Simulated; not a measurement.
# V_O-Zr_Si in SiO2 (P3_121), charge −1, part 2 of 2

How does the lattice of SiO2 (P3_121) respond to V_O-Zr_Si at charge −1, and which states lie at the filling edge? The model is a cell of 72 host atoms with 1 site emptied and Zr put on another atom's site.

Plane-wave PAW DFT, r2SCAN; relaxation and single points of a defect supercell at fixed charge in a uniform background.

So far: Starting point; Geometry, r2SCAN.

### 3. Single point on the relaxed structure

Level of this step: plane-wave PAW DFT, r2SCAN; single point of a charged defect supercell on the structure relaxed with r2SCAN; PAW set soft_1.

Defect states can disperse in a cell of this size, so the energy is taken again at a 2×2×2 shifted mesh, on the relaxed structure. This run also reports how far each state near the gap is spread, and the spin density at the nuclei.

The sampling is now a 2×2×2 shifted mesh.

File qm1_M1.point/input.yaml:

```yaml
crystal:
  checkpoint: "../qm1_M1.relax.run"
  host: checkpoint
total_charge: -1
basis:
  ecutwfc: 500
  xc_grid: 2
hamiltonian:
  xc: r2scan
  pseudopotentials: { kind: paw, paw: { folder: soft_1 } }
kpoints:
  mp_grid: { grid: [2, 2, 2], shift: [0.5, 0.5, 0.5] }
magnetization:
  spin_polarized: true
  initial_magnetization: 1
  spin_locking: { lock_magnetization: hard }
scf:
  occupations: { method: fermi_dirac, width: 0.01 }
  max_iter: 60
output:
  forces: true
  eigenvalues: true
  charged_corrections:
    epsilon: [2.49, 2.49, 2.52]
    static_epsilon: [4.64, 4.64, 4.86]
    defect_position: [0.279454, 0.346713, 0.529479]
  eigenstates: { localisation: true }
  populations: true
  efg: {}
checkpoint:
  read: "../qm1_M1.relax.run"
  write: "../qm1_M1.point.run"
  compress: false
  write_wavefunctions: false
  write_every: 100000
```

Started as:

```
> dft run input.yaml --threads 8 --pin off --max-ram 15073MiB --backend cpu --events-out ev --progress --plain --runs-dir out
```

Numbers of over 12 decimals in the logs are rounded to 6 here.

The program printed:

```text
[...]
crystal.checkpoint: the structure is that of <dir>, a `relax` run, at its step 14: its result, under r2scan at a charge of -1 e; 71 atoms read, 0 with a starting moment; crystal.structure_sha256 for this input is
Zr: output.efg is read without spin–orbit coupling, which moves field gradients at and beside such atoms by some per cent and up to a factor of two; PAW files take it under magnetization.noncollinear and magnetization.spin_orbit
[...]
Crystal: 71 atoms, lattice volume = 908.797 Å³
Basis set: ecut = 500 eV, 23025 PW (Γ), exchange–correlation on 144×144×160 points (8 copies of the dense FFT grid, shifted against one another)
Bands: 265, of which v1, the nominal top of the filled ones, is band 194 counted from 1 (193 counted from 0)
Symmetry: 1 space group operations
[...]
k-points: 4 of 8 (time reversal used)
[...]
Stability of the state it starts from, as read at its close in the collinear treatment: not read, because the mixer in use, unlike msr1, does not test its closes by its own steps (another_mixer); its run was given moments
Starting moments: Σ|m| = 1 μB on 71 of 71 sites; this step starts from the density that it was given
[...]
SCF iter   6: F=-45699.679947 eV  HF=-45699.679947 eV  |F-HF|=1.65e-9  |Δ(HF+E_count)|=   4.94e-8  Δρ=1.11e-6 (↑1.11e-6 ↓1.10e-6)  dr2=3.60e-8  dr2_τ=2.80e-10  dr2_m=3.91e-10  M=1.000 μB ∫|m|=1.093 μB  ethr=2.58e-11  ⟨swp⟩=9.0  Hψ=7027  notcnv=0
SCF 1 converged in 6 iterations: F = -45699.679947 eV  dr2 = 3.60e-8
[...]
this state was not tested for a lower state beside it, because the mixer in use, unlike msr1, does not test its closes by its own steps (another_mixer; see scf.mixing.algorithm and scf.lower_state_search)
SCF converged after 6 iterations
Magnetization: 1.0000 μB (194.0000 up, 193.0000 down)
Absolute magnetization: 1.1008 μB (∫|ρ↑−ρ↓|, with the PAW one-centre terms)
[...]
Per-site moments (μB) at R_I (Å): [(1.812285910627757e-5, 0.663395), (0.00151817, 0.652658), (3.4719322778373758e-6, 0.664168), [... 68 left out ...]
Free energy (F): -45699.679947 eV
[...]
Internal energy: -45699.679947 eV  (E = F + TS)
E sigma→0 (E₀):  -45699.679947 eV
Fermi energy:    8.018219 (↑ 8.018219, ↓ 6.751517) eV
[...]
--- Forces (eV/Å), atoms counted from 1 ---
  atom   1  Si     0.00015700    -0.00030215    -0.00365241
  atom   2  Si    -0.00133402    -0.00346165    -0.00104866
  [... 1 atom left out ...]
  atom   4  O      0.00163411    -0.00286318     0.00528363
  [... 4 atoms left out ...]
  atom   9  O     -0.01134434    -0.00355338     0.00726599
  atom  10  Zr     0.00935488    -0.00279691     0.00233120
  [... 3 atoms left out ...]
  atom  14  O      0.00015353     0.00075769     0.00404968
  atom  15  O     -0.00875427     0.00459370    -0.00676104
  [... 9 atoms left out ...]
  atom  25  O      0.00432520     0.00110659    -0.00313711
  [... 3 atoms left out ...]
  atom  29  Si     0.00449221     0.00096353     0.00042659
  [... 3 atoms left out ...]
  atom  33  O     -0.00597215     0.00348937    -0.00474404
  [... 10 atoms left out ...]
  atom  44  O      0.00352493     0.00032714    -0.00143007
  [... 27 atoms left out ...]
  max |Σ_I F_I| component: 2.62e-4 eV/Å
--- PAW observables at the nuclei: V_zz in 10²¹ V/m², potentials from the cell's mean, atoms counted from 1 ---
  [... 2 lines on atoms farther from the defect left out ...]
  atom   2  Si V_zz =    -2.871615   η = 0.1653   by run symmetry: allowed
            electrostatic potential = -1354.894967 V   contact ρ = 12845.831198 e/Å³   contact ρ_s (e/Å³): all electrons +0.140969, valence +0.140613
  [... 2 lines on atoms farther from the defect left out ...]
  atom   4  O  V_zz =    +4.025238   η = 0.2265   by run symmetry: allowed
[...]
atom   9  O  V_zz =    +4.890298   η = 0.4164   by run symmetry: allowed
[...]
atom  10  Zr V_zz =    -9.159492   η = 0.6341   by run symmetry: allowed
[...]
atom  14  O  V_zz =    +8.421992   η = 0.2569   by run symmetry: allowed
[...]
atom  15  O  V_zz =    +4.470872   η = 0.1361   by run symmetry: allowed
[...]
atom  25  O  V_zz =    +8.982671   η = 0.2439   by run symmetry: allowed
[...]
atom  29  Si V_zz =    -7.550753   η = 0.1548   by run symmetry: allowed
[...]
atom  33  O  V_zz =    +8.287916   η = 0.3050   by run symmetry: allowed
[...]
atom  44  O  V_zz =    +8.963675   η = 0.1393   by run symmetry: allowed
[...]
F Makov-Payne    = n/a  (the rows are of the electrons' constant alone; dft place-levels tells what screens the charge)
[...]
--- Band table (eV; the first three rows and the last of 8) ---
[...]
[... further k-points left out ...]
--- Löwdin populations: 71 sites ---
  site symbol       q [e]    m [muB]
     0     Si      2.2035     0.0002
     1     Si      2.2520     0.0055
  [... 1 atom left out ...]
     3      O      6.7795     0.0214
  [... 4 atoms left out ...]
     8      O      6.7790     0.0071
     9     Zr     10.8270     0.7626
  [... 3 atoms left out ...]
    13      O      6.7873     0.0068
    14      O      6.7601     0.0112
  [... 9 atoms left out ...]
    24      O      6.7949     0.0031
  [... 3 atoms left out ...]
    28     Si      2.9608     0.0842
  [... 3 atoms left out ...]
    32      O      6.7927     0.0097
  [... 10 atoms left out ...]
    43      O      6.7941     0.0043
  [... 27 atoms left out ...]
  spilling = 0.013325 (of n_electrons = 387.000000)
```

Run time: 2 min. Hardware: 8 threads of Arm Neoverse V2, shared host; peak memory 10 GiB.

In the SCF lines HF is the Harris–Foulkes energy and dr2 the Hartree energy of the density residual, in eV; the loop may stop once dr2 is under the threshold and the program's other checks hold. Hψ counts applications of the Hamiltonian.

Under r2SCAN at a 2×2×2 shifted mesh the largest force component on this structure is 0.01 eV/Å.

From eigenstates.tsv, first k-point; energies on the run's zero. The participation number counts the atoms that a state is spread over, of 71; bands count from 0.

```tsv
spin	band	energy (eV)	occupation	participation	largest share on	share
down	187	2.104	1.00	15.7	O14	0.17
down	188	2.151	1.00	13.4	O9	0.22
down	189	2.283	1.00	11.5	O33	0.21
down	190	2.342	1.00	12.4	O4	0.18
down	191	2.521	1.00	4.0	O4	0.45
down	192	4.681	1.00	3.6	Si29	0.46
down	193	8.823	0.00	4.2	Zr10	0.45
down	194	9.091	0.00	4.2	Zr10	0.45
down	195	9.650	0.00	32.5	Zr10	0.14
down	196	10.012	0.00	7.3	Zr10	0.35
down	197	10.054	0.00	7.5	Zr10	0.35
up	188	2.127	1.00	21.7	O9	0.15
up	189	2.263	1.00	12.6	O33	0.19
up	190	2.318	1.00	14.1	O4	0.15
up	191	2.513	1.00	4.0	O4	0.45
up	192	4.402	1.00	3.9	Si29	0.43
up	193	7.443	1.00	2.8	Zr10	0.58
up	194	8.588	0.00	3.6	Zr10	0.50
up	195	9.578	0.00	26.5	Zr10	0.15
up	196	9.763	0.00	6.1	Zr10	0.38
up	197	9.830	0.00	4.5	Zr10	0.46
up	198	10.042	0.00	6.1	Zr10	0.39
```

Under r2SCAN at the first k-point of a 2×2×2 shifted mesh, the highest filled state is spin up, spread over 3 of 71 atoms, and the lowest empty one, 1.15 eV above it, is spin up, spread over 4 of 71 atoms.

Löwdin populations of the atoms near the centre, and their excess over far atoms of the same element, which can also hold differences between inequivalent host sites (the log counts sites from 0):

```tsv
atom	distance from the centre (Å)	electrons	excess
Zr10	0.54	10.827	-
Si29	2.17	2.961	0.755
O4	2.20	6.779	-0.016
O15	2.26	6.760	-0.035
O9	2.31	6.779	-0.016
O14	2.99	6.787	-0.008
Si2	3.22	2.252	0.046
O44	3.31	6.794	-0.001
```

The largest moments in the atoms' spheres: Zr10 0.25, O4 0.01, O34 0.01, O15 0.01, O33 0.01, O44 0.01 μB.

Contact couplings A = (2/3) μ0 ge μB gN μN ρs / (2S h), for each element's most abundant magnetic isotope:

```tsv
atom	isotope	distance from the centre (Å)	contact spin density (e/Å³)	A (MHz)
Si29	29Si	2.17	-0.587	77.3
O34	17O	3.42	0.229	-20.5
Si2	29Si	3.22	0.141	-18.6
O44	17O	3.31	0.136	-12.2
O25	17O	3.34	0.134	-12.1
Zr10	91Zr	0.54	-0.139	8.6
O4	17O	2.20	0.0779	-7.0
O33	17O	3.40	0.0583	-5.2
Si64	29Si	4.71	0.0350	-4.6
Si12	29Si	3.65	0.0268	-3.5
```

### 4. Outcome

- charge: −1
- total moment: 1.00 μB, locked in the input
- energy gained in the first finished relaxation of this state as set up: 12.79 eV, from the randomly displaced start
- largest displacement from the ideal sites: 0.53 Å
- atoms nearest to the centre: Zr 0.54, Si 2.17, O 2.20, O 2.26, O 2.31, O 2.99 Å
- highest filled state at the first k-point: spin up, spread over 3 of 71 atoms
- lowest empty state at the first k-point: 1.15 eV above it, spin up, spread over 4 of 71 atoms
- largest contact hyperfine coupling: 77 MHz (29Si, Si29)

In words: At charge −1 the cell relaxes by 12.79 eV from its start (a figure that depends in part on that start) in its first finished relaxation; after the last one (r2SCAN) atoms stand up to 0.53 Å from the ideal sites; at the first k-point the highest filled state is spread over 3 of 71 atoms and the lowest empty one lies 1.15 eV above it. The energy fell by 12.795 eV from the randomly displaced start; against the sites as typed, O9 ends farthest off, by 0.53 Å, once the mean shift is taken out. Limits: r2SCAN makes the gap too small and tends to spread out bound carriers.

[Logs are printed without paths, hosts, clocks, repeated set-up lines and the standing remarks that a program may print on its own settings, such as how far it seeks lower states.]

[Hosts, paths, dates, database ids (printed as entryN), source tags and the programs' standing remarks are cut or masked in the printed files.]

[A defect's name tells the site on which it was built; relaxed atoms can leave that site.]

[For some hosts the program warned that the k-mesh of the response run may be too coarse for force constants and the static dielectric constant; such warnings are not shown here.]
